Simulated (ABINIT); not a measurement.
# Beyond one shot: KBr (Pm-3m)

How far does self-consistency move the gap of KBr (Pm-3m)?

Program: ABINIT 10.8.3. Level of theory: LDA and many-body steps on it, plane waves. Results are calculated unless marked as measured.

## 1. Set-up

Symmetry: Pm-3m, No. 221, cubic system. Conventional cell: a = 4.043 Å, b = 4.043 Å, c = 4.043 Å, α = 90.00°, β = 90.00°, γ = 90.00°. Nearest to K lie 8 Br at 3.50 Å. Nearest to Br lie 8 K at 3.50 Å. Farther neighbours and most contacts between anions are not listed.

The cell and positions are those that the Materials Project relaxed with its own functionals (PBE, PBE+U or r2SCAN), kept fixed. This is not the form that KBr usually takes at ambient conditions.

## 2. Empty states on the mesh, 2×2×2 mesh, 39 bands

This step: ABINIT 10.8.3; DFT, LDA, plane waves, norm-conserving pseudopotentials.

The sums over transitions need many empty states on a uniform mesh; this step solves for them.

run.abi reads:

```
acell 3*1.0 Angstrom
rprim 
  4.043499000000 0.000000000000 0.000000000000
  0.000000000000 4.043499000000 0.000000000000
  0.000000000000 0.000000000000 4.043499000000
ntypat 2
znucl 19 35
natom 2
typat 1 2
xred 
  0.000000000000 0.000000000000 0.000000000000
  0.500000000000 0.500000000000 0.500000000000
pp_dirpath "pseudos"
pseudos "K.upf, Br.upf"
ecut 32
ngkpt 2 2 2
nshiftk 1
shiftk 0 0 0
kptopt 1
chksymbreak 0
iscf -2
irdden 1
istwfk *1
nband 39
nbdbuf 4
tolwfr 1e-09
nstep 60
prtvol 0
indata_prefix "in"
outdata_prefix "out"
tmpdata_prefix "tmp"
```

Run with:

```sh
$ OMP_NUM_THREADS=1 mpirun -n 4 abinit run.abi > log
```

Numbers of over 12 decimals in the logs are rounded to 6 here.

The log of the run:

```text
.Version 10.8.3 of ABINIT. v10.8.2 released Aug 2026.

 Symmetries : space group Pm -3 m (#221); Bravais cP (primitive cubic)
[... echo of the input left out ...]
== DATASET  1 ==================================================================
-   mpi_nproc: 4, omp_nthreads: 1 (-1 if OMP is not activated)

--- !DatasetInfo
iteration_state: {dtset: 1, }
dimensions: {natom: 2, nkpt: 4, mband: 39, nsppol: 1, nspinor: 1, nspden: 1, mpw: 3900, }
cutoff_energies: {ecut:  32.0, pawecutdg:  -1.0, }
[...]
0.54582    0.54582    0.54582    0.62457    0.62457    0.62457    0.63596    0.63596
   0.63596    0.76634    0.80134    0.80134    0.87976    0.99411    0.99411    0.99411
   1.10569    1.10569    1.10569    1.11747    1.11747    1.19457    1.19498
 prteigrs : prtvol=0 or 1, do not print more k-points.

== END DATASET(S) ==============================================================
================================================================================

 -outvars: echo values of variables after computation  --------
            nband          39
             nkpt           4
          spgroup         221
 [... the other variables as echoed above ...]

 Calculation completed.
```

Wall time 5.2 s (4 MPI ranks of Arm Neoverse V1, shared host); peak memory 0.25 GiB.

This step gave:

| Property | Result |
| --- | --- |
| gap | 3.473 eV |
| k of the valence top | 0.5, 0.5, 0 |
| k of the conduction bottom | 0, 0, 0 |
| least direct gap | 3.741 eV |
| k points computed | 4 |
| lowest point of the top converged band, above the valence top | 25.32 eV |

On this mesh the gap is 3.473 eV.

The density comes from a self-consistent run that is not shown.

## 3. Screening, 2×2×2 mesh, 35 bands, screening to 87.1 eV

The RPA dielectric matrix is built and inverted for each q.

This step: RPA screening on LDA, plane waves, norm-conserving pseudopotentials.

Changes to run.abi since step 2:

```diff
@@ -20,10 +20,11 @@
 chksymbreak 0
-iscf -2
-irdden 1
 istwfk *1
-nband 39
-nbdbuf 4
-tolwfr 1e-09
-nstep 60
-prtvol 0
+occopt 1
+irdwfk 1
+optdriver 3
+nband 35
+ecuteps 3.2
+inclvkb 2
+awtr 1
+symchi 1
 indata_prefix "in"
```

The log of the run:

```text
.Version 10.8.3 of ABINIT. v10.8.2 released Aug 2026.

 Symmetries : space group Pm -3 m (#221); Bravais cP (primitive cubic)
[... echo of the input left out ...]
== DATASET  1 ==================================================================
-   mpi_nproc: 4, omp_nthreads: 1 (-1 if OMP is not activated)

--- !DatasetInfo
iteration_state: {dtset: 1, }
dimensions: {natom: 2, nkpt: 4, mband: 35, nsppol: 1, nspinor: 1, nspden: 1, mpw: 3900, }
cutoff_energies: {ecut:  32.0, pawecutdg:  -1.0, }
electrons: {nelect:   1.60000000E+01, charge:   0.00000000E+00, occopt:   1.00000000E+00, tsmear:   1.00000000E-02, }

 SCREENING: Calculation of the susceptibility and dielectric matrices

 Based on a program developped by R.W. Godby, V. Olevano, G. Onida, and L. Reining.
 Incorporated in ABINIT by V. Olevano, G.-M. Rignanese, and M. Torrent.
.Using double precision arithmetic ; gwpc =  8

[... cell and pseudopotentials left out ...]
--------------------------------------------------------------------------------

 ==== K-mesh for the wavefunctions ====
 Number of points in the irreducible wedge :     4
[... list of points left out ...]
 Together with 48 symmetry operations and time-reversal symmetry
 yields     8 points in the full Brillouin Zone.

 ==== Q-mesh for the screening function ====
 Number of points in the irreducible wedge :     4
[... list of points left out ...]
 Together with 48 symmetry operations and time-reversal symmetry
 yields     8 points in the full Brillouin Zone.

 setmesh: FFT mesh size selected  =    25x   25x   25
          total number of points  =        15625

 vcoul_init : cutoff-mode = AUXILIARY_FUNCTION
 q-points for optical limit:   1
     1)      0.000010    0.000020    0.000030

- screening: taking advantage of time-reversal symmetry
- Maximum band index for partially occupied states nbvw = 8
- Remaining bands to be divided among processors   nbcw = 27
- Number of bands treated by each node ~6

 Number of electrons calculated from density =   16.0000; Expected =   16.0000
 average of density, n =  0.035863
 r_s =    1.8811
 omega_plasma =   18.2676 [eV]

 calculating chi0 at frequencies [eV] :
  1    0.000000E+00    0.000000E+00
  2    0.000000E+00    1.826759E+01

--------------------------------------------------------------------------------
  q-point number  1        q = ( 0.000000, 0.000000, 0.000000) [r.l.u.]
--------------------------------------------------------------------------------
[... chi0 elements left out ...]
 For q-point:  0.000010 0.000020 0.000030
  dielectric constant =   3.7604
  dielectric constant without local fields =   4.4117

  Average fulfillment of the sum rule on Im[epsilon] for q-point    1 :     47.87  [%]
[... wings left out ...]
  q-point number  2        q = ( 0.500000, 0.000000, 0.000000) [r.l.u.]
--------------------------------------------------------------------------------
[... chi0 elements left out ...]
  Average fulfillment of the sum rule on Im[epsilon] for q-point    2 :     63.18  [%]

 [... 2 further q-points ...]
```

It took 2.8 s on 4 MPI ranks; peak memory 0.1 GiB.

Numbers from this step:

| Quantity | Value |
| --- | --- |
| ε∞ with local fields, on this mesh, along the program's q direction | 3.760 |
| the same without local fields | 4.412 |
| plasma frequency | 18.27 eV |
| plane waves in the screening matrix | 123 |

Local fields lower ε∞ by 15 %. On a Γ-centred mesh this coarse the value itself is usually too large, while a short band sum pulls it down.

## 4. G0W0

The self-energy is evaluated for the states that the input lists, and the levels follow from it, in one-shot runs by the linearised quasiparticle equation.

This step: G0W0 on LDA, plane waves, norm-conserving pseudopotentials.

Changes to run.abi since step 3:

```diff
@@ -23,8 +23,17 @@
 irdwfk 1
-optdriver 3
+optdriver 4
 nband 35
+gwcalctyp 0
+ecutsigx 32
+symsigma 1
+nkptgw 2
+kptgw 
+  0.5000000000 0.5000000000 0.0000000000
+  0.0000000000 0.0000000000 0.0000000000
+bdgw 
+  6 10
+  6 11
 ecuteps 3.2
-inclvkb 2
-awtr 1
-symchi 1
+irdscr 1
+ppmodel 1
 indata_prefix "in"
```

The log of the run:

```text
.Version 10.8.3 of ABINIT. v10.8.2 released Aug 2026.

 Symmetries : space group Pm -3 m (#221); Bravais cP (primitive cubic)
[... echo of the input left out ...]
== DATASET  1 ==================================================================
-   mpi_nproc: 4, omp_nthreads: 1 (-1 if OMP is not activated)

--- !DatasetInfo
iteration_state: {dtset: 1, }
dimensions: {natom: 2, nkpt: 4, mband: 35, nsppol: 1, nspinor: 1, nspden: 1, mpw: 3900, }
cutoff_energies: {ecut:  32.0, pawecutdg:  -1.0, }
electrons: {nelect:   1.60000000E+01, charge:   0.00000000E+00, occopt:   1.00000000E+00, tsmear:   1.00000000E-02, }

 SIGMA: Calculation of the GW corrections

 Based on a program developped by R.W. Godby, V. Olevano, G. Onida, and L. Reining.
 Incorporated in ABINIT by V. Olevano, G.-M. Rignanese, and M. Torrent.
.Using double precision arithmetic ; gwpc =  8

[... cell and pseudopotentials left out ...]
--------------------------------------------------------------------------------

 ==== K-mesh for the wavefunctions ====
 Number of points in the irreducible wedge :     4
[... list of points left out ...]
 Together with 48 symmetry operations and time-reversal symmetry
 yields     8 points in the full Brillouin Zone.

 ==== Q-mesh for screening function ====
 Number of points in the irreducible wedge :     4
[... list of points left out ...]
 Together with 48 symmetry operations and time-reversal symmetry
 yields     8 points in the full Brillouin Zone.

 vcoul_init : cutoff-mode = AUXILIARY_FUNCTION
 q-points for optical limit:   1
     1)      0.000010    0.000020    0.000030
 setmesh: FFT mesh size selected  =    40x   40x   40
          total number of points  =        64000

 Number of electrons calculated from density =   16.0000; Expected =   16.0000
 average of density, n =  0.035863
 r_s =    1.8811
 omega_plasma =   18.2676 [eV]

 === KS Band Gaps ===
  >>>> For spin  1
   Minimum direct gap =   3.7415 [eV], located at k-point      :   0.0000  0.0000  0.0000
   Fundamental gap    =   3.4734 [eV], Top of valence bands at :   0.5000  0.5000  0.0000
                                       Bottom of conduction at :   0.0000  0.0000  0.0000
 SIGMA fundamental parameters:
 PLASMON POLE MODEL  1
 number of plane-waves for SigmaX                 3887
 number of plane-waves for SigmaC and W            123
 number of plane-waves for wavefunctions          3887
 number of bands                                    35
 number of independent spin polarizations            1
 number of spinorial components                      1
 number of k-points in IBZ                           4
 number of q-points in IBZ                           4
 number of symmetry operations                      48
 number of k-points in BZ                            8
 number of q-points in BZ                            8
 number of frequencies for dSigma/dE                 9
 frequency step for dSigma/dE [eV]                0.25
 number of omega for Sigma on real axis              0
 max omega for Sigma on real axis  [eV]           0.00
 zcut for avoiding poles [eV]                     0.10

 EPSILON^-1 parameters (SCR file):
 dimension of the eps^-1 matrix on file            123
 dimension of the eps^-1 matrix used               123
 number of plane-waves for wavefunctions          3887
 number of bands                                    35
 number of q-points in IBZ                           4
 number of frequencies                               2
 number of real frequencies                          1
 number of imag frequencies                          1

 matrix elements of self-energy operator (all in [eV])

 Perturbative Calculation

--- !SelfEnergy_ee
iteration_state: {dtset: 1, }
kpoint     : [   0.500,    0.500,    0.000, ]
spin       : 1
KS_gap     :    4.912
QP_gap     :    7.278
Delta_QP_KS:    2.366
data: !SigmaeeData |
     Band     E0 <VxcDFT>   SigX SigC(E0)      Z dSigC/dE  Sig(E)    E-E0       E
        6  -0.485 -11.786 -15.596   2.559   0.790  -0.266 -12.774  -0.988  -1.473
        7  -0.485 -11.786 -15.596   2.559   0.790  -0.266 -12.774  -0.988  -1.473
        8   0.934 -12.877 -16.623   2.710   0.812  -0.231 -13.718  -0.841   0.093
        9   5.846  -7.855  -3.158  -2.902   0.849  -0.177  -6.330   1.525   7.371
       10   7.173  -9.021  -3.831  -2.882   0.844  -0.185  -7.073   1.948   9.121

--- !SelfEnergy_ee
iteration_state: {dtset: 1, }
kpoint     : [   0.000,    0.000,    0.000, ]
spin       : 1
KS_gap     :    3.741
QP_gap     :    5.995
Delta_QP_KS:    2.253
data: !SigmaeeData |
     Band     E0 <VxcDFT>   SigX SigC(E0)      Z dSigC/dE  Sig(E)    E-E0       E
        6   0.666 -12.659 -16.413   2.677   0.812  -0.232 -13.534  -0.875  -0.209
        7   0.666 -12.659 -16.413   2.677   0.812  -0.232 -13.534  -0.875  -0.209
        8   0.666 -12.659 -16.413   2.677   0.812  -0.232 -13.534  -0.875  -0.209
        9   4.407  -7.880  -3.262  -2.992   0.848  -0.180  -6.502   1.379   5.786
       10   6.528  -8.328  -3.363  -2.848   0.849  -0.178  -6.532   1.796   8.324
       11   6.528  -8.328  -3.363  -2.848   0.849  -0.178  -6.532   1.796   8.324

== END DATASET(S) ==============================================================
================================================================================

 -outvars: echo values of variables after computation  --------
           etotal      0.0000000000E+00
            nband          35
             nkpt           4
          spgroup         221
 [... the other variables as echoed above ...]

 Calculation completed.
```

Run time: 3 s. Hardware: 4 MPI ranks; peak memory 0.13 GiB; 12 s of CPU time.

This step gave:

* G0W0 gap on the points computed: 5.693 eV
* starting gap on the mesh: 3.473 eV
* k of the valence top: 0.5, 0.5, 0
* k of the conduction bottom: 0, 0, 0
* Z at the valence top: 0.812
* Z at the conduction bottom: 0.848
* least direct G0W0 gap on the computed points: 5.995 eV

The gap on the mesh goes from 3.47 eV to 5.69 eV, a correction of +2.22 eV.

## 5. Self-consistent COHSEX, cycle 1

This step: self-consistent COHSEX on LDA, plane waves, norm-conserving pseudopotentials.

Changes to run.abi since step 4:

```diff
@@ -25,15 +25,18 @@
 nband 35
-gwcalctyp 0
+gwcalctyp 27
 ecutsigx 32
-symsigma 1
-nkptgw 2
+symsigma 0
+nkptgw 4
 kptgw 
+  0.0000000000 0.0000000000 0.0000000000
+  0.5000000000 0.0000000000 0.0000000000
   0.5000000000 0.5000000000 0.0000000000
-  0.0000000000 0.0000000000 0.0000000000
+  0.5000000000 0.5000000000 0.5000000000
 bdgw 
-  6 10
-  6 11
+  1 14
+  1 14
+  1 14
+  1 14
 ecuteps 3.2
 irdscr 1
-ppmodel 1
 indata_prefix "in"
```

The log of the run:

```text
.Version 10.8.3 of ABINIT. v10.8.2 released Aug 2026.

 Symmetries : space group Pm -3 m (#221); Bravais cP (primitive cubic)
[... echo of the input left out ...]
== DATASET  1 ==================================================================
-   mpi_nproc: 4, omp_nthreads: 1 (-1 if OMP is not activated)

--- !DatasetInfo
iteration_state: {dtset: 1, }
dimensions: {natom: 2, nkpt: 4, mband: 35, nsppol: 1, nspinor: 1, nspden: 1, mpw: 3900, }
cutoff_energies: {ecut:  32.0, pawecutdg:  -1.0, }
electrons: {nelect:   1.60000000E+01, charge:   0.00000000E+00, occopt:   1.00000000E+00, tsmear:   1.00000000E-02, }

 SIGMA: Calculation of the GW corrections

 Based on a program developped by R.W. Godby, V. Olevano, G. Onida, and L. Reining.
 Incorporated in ABINIT by V. Olevano, G.-M. Rignanese, and M. Torrent.
.Using double precision arithmetic ; gwpc =  8

[... cell and pseudopotentials left out ...]
--------------------------------------------------------------------------------

 ==== K-mesh for the wavefunctions ====
 Number of points in the irreducible wedge :     4
[... list of points left out ...]
 Together with 48 symmetry operations and time-reversal symmetry
 yields     8 points in the full Brillouin Zone.

 ==== Q-mesh for screening function ====
 Number of points in the irreducible wedge :     4
[... list of points left out ...]
 Together with 48 symmetry operations and time-reversal symmetry
 yields     8 points in the full Brillouin Zone.

 vcoul_init : cutoff-mode = AUXILIARY_FUNCTION
 q-points for optical limit:   1
     1)      0.000010    0.000020    0.000030
 setmesh: FFT mesh size selected  =    40x   40x   40
          total number of points  =        64000

 Number of electrons calculated from density =   16.0000; Expected =   16.0000
[...]
kpoint     : [   0.500,    0.500,    0.000, ]
spin       : 1
KS_gap     :    4.912
QP_gap     :    8.434
Delta_QP_KS:    3.522
data: !SigmaeeData |
     Band     E_DFT   <VxcDFT>   E(N-1)  <Hhartree>   SigX  SigC[E(N-1)]    Z     dSigC/dE  Sig[E(N)]  DeltaE  E(N)_pert E(N)_diago
[...]
--- !SelfEnergy_ee
iteration_state: {dtset: 1, }
kpoint     : [   0.500,    0.500,    0.500, ]
spin       : 1
KS_gap     :    8.570
QP_gap     :   12.095
Delta_QP_KS:    3.525
data: !SigmaeeData |
     Band     E_DFT   <VxcDFT>   E(N-1)  <Hhartree>   SigX  SigC[E(N-1)]    Z     dSigC/dE  Sig[E(N)]  DeltaE  E(N)_pert E(N)_diago
[...]
13    10.104   -12.271    10.104    22.374    -5.981    -4.499     1.000     0.000   -10.481     1.790    11.894    11.908
       14    10.104   -12.271    10.104    22.374    -5.981    -4.499     1.000     0.000   -10.481     1.790    11.894    11.908

 New Fermi energy :        5.785719E-02 Ha ,    1.574374E+00 eV
 New Exchange energy :    -6.385857E+00 Ha ,   -1.737680E+02 eV

 === QP Band Gaps ===
  >>>> For spin  1
   Minimum direct gap =   7.1045 [eV], located at k-point      :   0.0000  0.0000  0.0000
   Fundamental gap    =   6.8231 [eV], Top of valence bands at :   0.5000  0.5000  0.0000
                                       Bottom of conduction at :   0.0000  0.0000  0.0000

 writing QP data on file : out_QPS

 Convergence of QP corrections
 >>>>> For spin  1 <<<<<
.  kptgw no:  1; Maximum DeltaE = (  -5.830   0.000) for band index:  1
.  kptgw no:  2; Maximum DeltaE = (  -5.831   0.000) for band index:  1
.  kptgw no:  3; Maximum DeltaE = (  -5.830   0.000) for band index:  1
.  kptgw no:  4; Maximum DeltaE = (  -5.831   0.000) for band index:  1

== END DATASET(S) ==============================================================
================================================================================

 -outvars: echo values of variables after computation  --------
           etotal      0.0000000000E+00
            nband          35
             nkpt           4
          spgroup         221
 [... the other variables as echoed above ...]

 Calculation completed.
```

It took 4 s on 4 MPI ranks; peak memory 0.66 GiB.

Numbers from this step:

```yaml
quasiparticle_gap_on_the_mesh: 6.823 eV
gap_of_the_density_functional_on_the_mesh: 3.473 eV
k_of_the_valence_top: 0.5, 0.5, 0
k_of_the_conduction_bottom: 0, 0, 0
z_at_the_valence_top: 1
z_at_the_conduction_bottom: 1
least_direct_quasiparticle_gap_on_the_computed_points: 7.105 eV
```

Against G0W0 in ABINIT (2×2×2 mesh, 35 bands, screening to 87.1 eV, Godby-Needs plasmon pole), the gap moves by +1.130 eV.

[end of part 1 of 3]

[Paths, hosts, dates, memory and timing lines, banners, echoed tables and standing remarks are left out of the program output.]

[Logs are printed without paths, hosts, clocks, repeated set-up lines and the standing remarks that a program may print on its own settings, such as how far it seeks lower states.]

[Runs of the session that timed out or met a known fault of the program may be left out.]

[Hosts, paths, dates, database ids (printed as entryN), source tags and the programs' standing remarks are cut or masked in the printed files.]

[G0W0 gaps are taken among the corrected bands and points alone; a level outside them can change the order at an edge.]

[Where the unnamed code stands beside ABINIT at settings called matched, ABINIT's density can come from a denser mesh and the files from another edition; pairs whose starting gaps differed by over 0.03 eV were left out, so agreement reads better than it is.]
